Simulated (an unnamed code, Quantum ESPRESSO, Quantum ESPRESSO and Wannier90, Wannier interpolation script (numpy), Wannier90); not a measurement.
**NbRu: spin Hall conductivity from Wannier functions**

Wanted: a Wannier model of NbRu with spin–orbit coupling and its spin Hall conductivity.

Main program and level: Quantum ESPRESSO and Wannier90; PBE, plane waves, spinors with spin–orbit coupling; Wannier interpolation.

### 1. The starting structure

Symmetry: C2/m, No. 12, monoclinic system. Conventional cell: a = 4.658 Å, b = 3.274 Å, c = 4.237 Å, α = 90.00°, β = 90.20°, γ = 90.00°. Nearest to Nb lie 4 Ru at 2.68 Å and 4 Nb at 2.85 Å. Ru has 4 Nb at 2.68 Å and 4 Ru at 2.85 Å nearest. Farther neighbours are not listed.

The cell is taken from the Materials Project. The cell comes from a database of computed structures and need not be a phase that has been made.

### 2. SCF on spinors

Without spin–orbit coupling the spin Hall conductivity of a non-magnetic crystal vanishes, so the run uses two-component states. It also sets the energy scale for the windows of the Wannier step.

scf.in

```
&control
  calculation = 'scf', prefix = 'w', outdir = './tmp', pseudo_dir = './pseudo'
/
&system
  ibrav = 0, nat = 2, ntyp = 2
  ecutwfc = 71
  occupations = 'smearing', smearing = 'fd', degauss = 0.003675
  nbnd = 55
  noncolin = .true., lspinorb = .true.
/
&electrons
  conv_thr = 1e-09, mixing_beta = 0.4, mixing_mode = 'TF', electron_maxstep = 100
/
CELL_PARAMETERS angstrom
 2.32893325 -1.63712500 0.00000000
 2.32893325 1.63712500 0.00000000
 -0.01448657 0.00000000 4.23708702
ATOMIC_SPECIES
 Nb 1.0 Nb.upf
 Ru 1.0 Ru.upf
ATOMIC_POSITIONS crystal
 Nb 0.00000000 0.00000000 0.00000000
 Ru 0.50000000 0.50000000 0.50000000
K_POINTS automatic
 10 10 6 0 0 0
```

Started as:

```sh
> OMP_NUM_THREADS=1 mpirun -n 4 pw.x -nk 4 -in scf.in > scf.out
```

Output:

```text
[excerpt: banner, timings and solver notes left out]
Program PWSCF v.7.5 starts
     bravais-lattice index     =            0
     lattice parameter (alat)  =       5.3796  a.u.
     unit-cell volume          =     218.0383 (a.u.)^3
     number of atoms/cell      =            2
     number of atomic types    =            2
     number of electrons       =        29.00
     number of Kohn-Sham states=           55
     kinetic-energy cutoff     =      71.0000  Ry
     charge density cutoff     =     284.0000  Ry
     scf convergence threshold =      1.0E-09
     mixing beta               =       0.4000
     number of iterations used =            8  TF        mixing
     Exchange-correlation= PBE
                           (   1   4   3   4   0   0   0)
     Non magnetic calculation with spin-orbit
     celldm(1)=   5.379619  celldm(2)=   0.000000  celldm(3)=   0.000000
     celldm(4)=   0.000000  celldm(5)=   0.000000  celldm(6)=   0.000000
     crystal axes: (cart. coord. in units of alat)
               a(1) = (   0.818096  -0.575081   0.000000 )
               a(2) = (   0.818096   0.575081   0.000000 )
               a(3) = (  -0.005089   0.000000   1.488383 )
     reciprocal axes: (cart. coord. in units 2 pi/alat)
               b(1) = (  0.611175 -0.869442  0.002090 )
               b(2) = (  0.611175  0.869442  0.002090 )
               b(3) = ( -0.000000  0.000000  0.671870 )
     PseudoPot. # 1 for Nb read from file:
     ./pseudo/Nb.upf
     Pseudo is Norm-conserving + core correction, Zval = 13.0
     Generated using ONCVPSP code by D. R. Hamann
     PseudoPot. # 2 for Ru read from file:
     ./pseudo/Ru.upf
     Pseudo is Norm-conserving + core correction, Zval = 16.0
     Generated using ONCVPSP code by D. R. Hamann
     atomic species   valence    mass     pseudopotential
     Nb               13.00     1.00000     Nb( 1.00)
     Ru               16.00     1.00000     Ru( 1.00)
      4 Sym. Ops., with inversion, found
   Cartesian axes
     site n.     atom                  positions (alat units)
         1        Nb     tau(   1) = (   0.0000000   0.0000000   0.0000000  )
         2        Ru     tau(   2) = (   0.8155519   0.0000000   0.7441916  )
     number of k points=   172  Fermi-Dirac smearing, width (Ry)=  0.0037
     Number of k-points >= 100: set verbosity='high' to print them.
     Dense  grid:    17617 G-vectors     FFT dimensions: (  30,  30,  45)
     Estimated max dynamical RAM per process >     218.94 MB
[... cut ...]
     estimated scf accuracy    <       0.02608011 Ry
     iteration #  4     ecut=    71.00 Ry     beta= 0.40
     total energy              =    -326.73521939 Ry
     estimated scf accuracy    <       0.00081144 Ry
     iteration #  5     ecut=    71.00 Ry     beta= 0.40
     total energy              =    -326.73527138 Ry
     estimated scf accuracy    <       0.00003208 Ry
     iteration #  6     ecut=    71.00 Ry     beta= 0.40
     total energy              =    -326.73527645 Ry
     estimated scf accuracy    <       0.00000380 Ry
     iteration #  7     ecut=    71.00 Ry     beta= 0.40
     total energy              =    -326.73527658 Ry
     estimated scf accuracy    <       0.00000023 Ry
     iteration #  8     ecut=    71.00 Ry     beta= 0.40
     total energy              =    -326.73527662 Ry
     estimated scf accuracy    <       0.00000005 Ry
     iteration #  9     ecut=    71.00 Ry     beta= 0.40
     total energy              =    -326.73527662 Ry
     estimated scf accuracy    <          3.8E-09 Ry
     iteration # 10     ecut=    71.00 Ry     beta= 0.40
     End of self-consistent calculation
     Number of k-points >= 100: set verbosity='high' to print the bands.
     the Fermi energy is    20.1700 ev
!    total energy              =    -326.73527662 Ry
     estimated scf accuracy    <          7.4E-10 Ry
     smearing contrib. (-TS)   =      -0.00136554 Ry
     internal energy E=F+TS    =    -326.73391108 Ry
     The total energy is F=E-TS. E is the sum of the following terms:
     one-electron contribution =     -59.22497500 Ry
     hartree contribution      =      48.05486218 Ry
     xc contribution           =     -60.26368154 Ry
     ewald contribution        =    -255.30011673 Ry
     convergence has been achieved in  10 iterations
     XML data file, charge density, pseudopotentials, collected wavefunctions
     Called by init_run:
     Called by electrons:
     Called by c_bands:
     Called by *egterg:
     Called by h_psi:
                                        0.00s GPU  (    1825 calls)
     General routines
     Parallel routines
=------------------------------------------------------------------------------=
   JOB DONE.
=------------------------------------------------------------------------------=
=------------------------------------------------------------------------------=
   JOB DONE.
=------------------------------------------------------------------------------=
```

It took 2.3 min on 4 MPI ranks of Arm Neoverse V2, shared host; 9 min of CPU time.

This step gave:

```yaml
fermi_energy: 20.17 eV
```

The run, held to time reversal, converged; its Fermi energy lies at 20.17 eV on this program's zero.

### 3. Reference path

A path that lies mostly off the mesh serves as the test of the interpolation.

bands.in

```
&control
  calculation = 'bands', prefix = 'w', outdir = './tmp', pseudo_dir = './pseudo', verbosity = 'low'
/
&system
  ibrav = 0, nat = 2, ntyp = 2
  ecutwfc = 71
  occupations = 'smearing', smearing = 'fd', degauss = 0.003675
  nbnd = 55
  noncolin = .true., lspinorb = .true.
/
&electrons
  conv_thr = 1e-09, mixing_beta = 0.4, mixing_mode = 'TF', electron_maxstep = 100, diago_full_acc = .true.
/
CELL_PARAMETERS angstrom
 2.32893325 -1.63712500 0.00000000
 2.32893325 1.63712500 0.00000000
 -0.01448657 0.00000000 4.23708702
ATOMIC_SPECIES
 Nb 1.0 Nb.upf
 Ru 1.0 Ru.upf
ATOMIC_POSITIONS crystal
 Nb 0.00000000 0.00000000 0.00000000
 Ru 0.50000000 0.50000000 0.50000000
K_POINTS crystal_b
6
 0.00000000 0.00000000 0.00000000 10
 -0.37353633 0.37353633 -0.00000000 10
 -0.62646367 -0.37353633 0.00000000 10
 -0.50000000 -0.50000000 0.00000000 10
 0.00000000 0.00000000 0.00000000 10
 -0.50000000 -0.50000000 0.50000000 10
```

Started as:

```sh
> OMP_NUM_THREADS=1 mpirun -n 4 pw.x -nk 4 -in bands.in > bands.out
```

Output:

```text
[excerpt: banner, timings and solver notes left out]
[banner, memory and clock lines left out]
     bravais-lattice index     =            0
     lattice parameter (alat)  =       5.3796  a.u.
     unit-cell volume          =     218.0383 (a.u.)^3
     number of atoms/cell      =            2
     number of atomic types    =            2
     number of electrons       =        29.00
     number of Kohn-Sham states=           55
     kinetic-energy cutoff     =      71.0000  Ry
     charge density cutoff     =     284.0000  Ry
     Exchange-correlation= PBE
[...]
-52.4116 -52.4116 -34.6149 -34.6149 -24.8458 -24.8458 -21.5109 -21.5109
   -21.4373 -21.4373 -12.4946 -12.4946 -10.5642 -10.5642 -10.1950 -10.1950
    16.1067  16.1067  16.6265  16.6265  16.7339  16.7339  17.2687  17.2687
    18.2130  18.2130  19.1315  19.1315  20.1265  20.1265  21.4250  21.4250
    21.7535  21.7535  25.4940  25.4940  27.4277  27.4277  27.8191  27.8191
    27.9473  27.9473  31.3028  31.3028  33.5075  33.5075  33.5245  33.5245
    35.3724  35.3724  38.5365  38.5365  38.8409  38.8409  41.4940
     XML data file, pseudopotentials, collected wavefunctions
                                        0.00s GPU  (     531 calls)
                                        0.00s GPU  (     531 calls)
```

Wall time 29 s (4 MPI ranks); 1.9 min of CPU time.

### 4. Non-self-consistent run

This interface needs every point of a uniform mesh, without symmetry, and many empty states for the outer window.

nscf.in

```
&control
  calculation = 'nscf', prefix = 'w', outdir = './tmp', pseudo_dir = './pseudo', verbosity = 'low'
/
&system
  ibrav = 0, nat = 2, ntyp = 2
  ecutwfc = 71
  occupations = 'smearing', smearing = 'fd', degauss = 0.003675
  nbnd = 90
  noncolin = .true., lspinorb = .true.
  nosym = .true., noinv = .true.
/
&electrons
  conv_thr = 1e-09, mixing_beta = 0.4, mixing_mode = 'TF', electron_maxstep = 100, diago_full_acc = .true.
/
CELL_PARAMETERS angstrom
 2.32893325 -1.63712500 0.00000000
 2.32893325 1.63712500 0.00000000
 -0.01448657 0.00000000 4.23708702
ATOMIC_SPECIES
 Nb 1.0 Nb.upf
 Ru 1.0 Ru.upf
ATOMIC_POSITIONS crystal
 Nb 0.00000000 0.00000000 0.00000000
 Ru 0.50000000 0.50000000 0.50000000
K_POINTS crystal
75
 0.0000000000 0.0000000000 0.0000000000 0.01333333
 0.0000000000 0.0000000000 0.3333333333 0.01333333
 0.0000000000 0.0000000000 0.6666666667 0.01333333
 ... (the rest of the uniform mesh)
```

Started as:

```sh
> OMP_NUM_THREADS=1 mpirun -n 4 pw.x -nk 4 -in nscf.in > nscf.out
```

Output:

```text
[excerpt: banner, timings and solver notes left out]
[banner, memory and clock lines left out]
     bravais-lattice index     =            0
     lattice parameter (alat)  =       5.3796  a.u.
     unit-cell volume          =     218.0383 (a.u.)^3
     number of atoms/cell      =            2
     number of atomic types    =            2
     number of electrons       =        29.00
     number of Kohn-Sham states=           90
     kinetic-energy cutoff     =      71.0000  Ry
     charge density cutoff     =     284.0000  Ry
[...]
43.8871  43.8871  44.9017  44.9017  45.2581  45.2581  46.7632  46.7632
    49.6238  49.6238  50.1254  50.1254  51.3019  51.3019  51.7517  51.7517
    52.7281  52.7281  53.3211  53.3211  54.8349  54.8349  55.5323  55.5323
    55.6449  55.6449  56.8542  56.8542  59.8130  59.8130  61.8025  61.8025
    65.4509  65.4509
     the Fermi energy is    20.2330 ev
     (compare with:    20.1700 eV, computed in scf)
     XML data file, pseudopotentials, collected wavefunctions
                                        0.00s GPU  (     726 calls)
                                        0.00s GPU  (     726 calls)
```

Elapsed: 92 s, on 4 MPI ranks; 6.1 min of CPU time.

### 5. Overlaps, projections and spin matrices

Overlaps between neighbouring points give spreads and the position operator; the spin matrices serve the spin current.

pw2wan.in

```
&inputpp
  outdir = './tmp', prefix = 'w', seedname = 'w'
  write_mmn = .true., write_amn = .true., write_spn = .true., spn_formatted = .true.
/
```

Started as:

```sh
> OMP_NUM_THREADS=1 mpirun -n 4 pw2wannier90.x -in pw2wan.in > pw2wannier90.out
```

Output:

```text
[excerpt: banner, timings and solver notes left out]
[banner, memory and clock lines left out]
     Reading nscf_save data
     ./tmp/w.save/
     IMPORTANT: XC functional enforced from input :
     Exchange-correlation= PBE
                           (   1   4   3   4   0   0   0)
     Any further DFT definition will be discarded
     Please, verify this is what you really want
     Reading collected, re-writing distributed wavefunctions
      Spin CASE ( non-collinear )
  Wannier mode is: standalone
  -----------------
  *** Reading nnkp
  -----------------
[...]
0.000000    0.000000    0.000000  1  1  1    1.000000
[... cut ...]
  *** Compute  A projections
  Number of local k points =       75
  AMN calculated
  ---------------
  *** Compute  M
  ---------------
  Number of local k points =       75
  MMN calculated
  ------------------
  *** Compute  Spin
  ------------------
  Number of local k points =       75
  SPIN calculated
  *** Orbital terms are not computed
  *** SHC terms are not computed
  ----------------
  *** Write bands
  ----------------
  *** Plot info is not printed
  *** Parity info is not printed
  ------------
  *** Stop pp
  ------------
     Internal routines:
     Internal routines:
```

Elapsed: 29 s, on 4 MPI ranks.

### 6. Subspace and localisation

Wannier90 first disentangles the subspace, then fixes the gauge.

w.win

```
num_wann = 36
num_bands = 74
exclude_bands = 1-16
dis_win_max = 61.29
dis_froz_max = 23.17
dis_num_iter = 200
dis_conv_tol = 1e-7
dis_mix_ratio = 0.8
num_iter = 200
conv_tol = 1e-6
conv_window = 4
num_print_cycles = 50
guiding_centres = true
spinors = true
spn_formatted = true
write_u_matrices = true
begin projections
f=0.000000,0.000000,0.000000:s;p;d
f=0.500000,0.500000,0.500000:s;p;d
end projections
begin unit_cell_cart
ang
 2.32893325 -1.63712500 0.00000000
 2.32893325 1.63712500 0.00000000
 -0.01448657 0.00000000 4.23708702
end unit_cell_cart
begin atoms_frac
Nb 0.00000000 0.00000000 0.00000000
Ru 0.50000000 0.50000000 0.50000000
end atoms_frac
mp_grid = 5 5 3
begin kpoints
 0.0000000000 0.0000000000 0.0000000000
 0.0000000000 0.0000000000 0.3333333333
 0.0000000000 0.0000000000 0.6666666667
 ... (the rest of the uniform mesh)
end kpoints
```

Started as:

```sh
> OMP_NUM_THREADS=1 mpirun -n 4 wannier90.x w > wannier90.out
```

Output:

```text
[excerpt: banners, tables of k-points and intermediate centres left out]
                                    SYSTEM
                                    ------
                              Lattice Vectors (Ang)
                    a_1     2.328933  -1.637125   0.000000
                    a_2     2.328933   1.637125   0.000000
                    a_3    -0.014487   0.000000   4.237087
                   Unit Cell Volume:      32.30995  (Ang^3)
                        Reciprocal-Space Vectors (Ang^-1)
                    b_1     1.348941  -1.918969   0.004612
                    b_2     1.348941   1.918969   0.004612
                    b_3    -0.000000   0.000000   1.482902
 *----------------------------------------------------------------------------*
 |   Site       Fractional Coordinate          Cartesian Coordinate (Ang)     |
 +----------------------------------------------------------------------------+
 | nb   1   0.00000   0.00000   0.00000   |    0.00000   0.00000   0.00000    |
 | ru   1   0.50000   0.50000   0.50000   |    2.32169   0.00000   2.11854    |
 *----------------------------------------------------------------------------*
                                ------------
                                K-POINT GRID
[... cut ...]
  WF centre and spread   18  ( -0.000003,  0.000031, -0.000001 )     0.98095178
  WF centre and spread   19  (  2.322097, -0.791621,  2.118588 )     1.04527670
  WF centre and spread   20  (  2.322516, -0.789801,  2.118468 )     1.05376613
  WF centre and spread   21  (  2.180667,  0.000279,  1.431530 )     1.14609987
  WF centre and spread   22  (  2.108610, -0.000621,  2.793589 )     1.13961033
  WF centre and spread   23  (  2.956838,  0.000231,  1.980488 )     1.13797298
  WF centre and spread   24  (  2.944511, -0.000326,  2.317584 )     1.13368194
  WF centre and spread   25  (  2.322131,  0.790760,  2.118538 )     1.05345046
  WF centre and spread   26  (  2.322466,  0.790837,  2.118830 )     1.04463773
  WF centre and spread   27  (  2.448040,  0.000330,  2.801746 )     1.14355474
  WF centre and spread   28  (  2.521266, -0.000116,  1.450366 )     1.13669295
  WF centre and spread   29  (  2.328625, -0.000001,  2.103501 )     0.82778056
  WF centre and spread   30  (  2.324500, -0.000055,  2.142219 )     0.82379616
  WF centre and spread   31  (  2.321691,  0.000085,  2.118484 )     0.82314647
  WF centre and spread   32  (  2.321689, -0.000036,  2.118461 )     0.82315504
  WF centre and spread   33  (  1.694002,  0.000282,  2.275607 )     1.13464583
  WF centre and spread   34  (  1.709004, -0.000275,  1.888522 )     1.13099547
  WF centre and spread   35  (  2.321433,  0.000062,  2.118543 )     0.80606903
  WF centre and spread   36  (  2.321199, -0.000065,  2.118546 )     0.80592293
  Sum of centres and spreads ( 41.791943,  0.000123, 38.133316 )    37.41543338
         Spreads (Ang^2)       Omega I      =    31.472024462
        ================       Omega D      =     0.006576804
                               Omega OD     =     5.936832132
    Final Spread (Ang^2)       Omega Total  =    37.415433397
 Writing checkpoint file w.chk... done
 *---------------------------------------------------------------------------*
 |                               PLOTTING                                    |
 *---------------------------------------------------------------------------*
 *===========================================================================*
 *===========================================================================*
 All done: wannier90 exiting
```

Wannier90's subspace iteration was stopped at its cap, which is common practice; the check of the interpolation is the first test of the model.

Numbers from this step:

```yaml
gauge_invariant_spread: 31.47 Å²
diagonal_spread: 0.006577 Å²
off_diagonal_spread: 5.937 Å²
total_spread: 37.42 Å²
```

(Part 1 of 2 ends here.)

[Logs and program files are shortened in this print: banners, set-up blocks, solver, clock and traceback lines can be left out without a mark of their own.]

[Logs are printed without paths, hosts, clocks, repeated set-up lines and the standing remarks that a program may print on its own settings, such as how far it seeks lower states.]

[Hosts, paths, dates, database ids (printed as entryN), source tags and the programs' standing remarks are cut or masked in the printed files.]

[Where a cell is said to come from a database of computed structures, the database is the Materials Project.]

[Lattice constants of own cells that a recipe calls measured were typed without a cited source.]
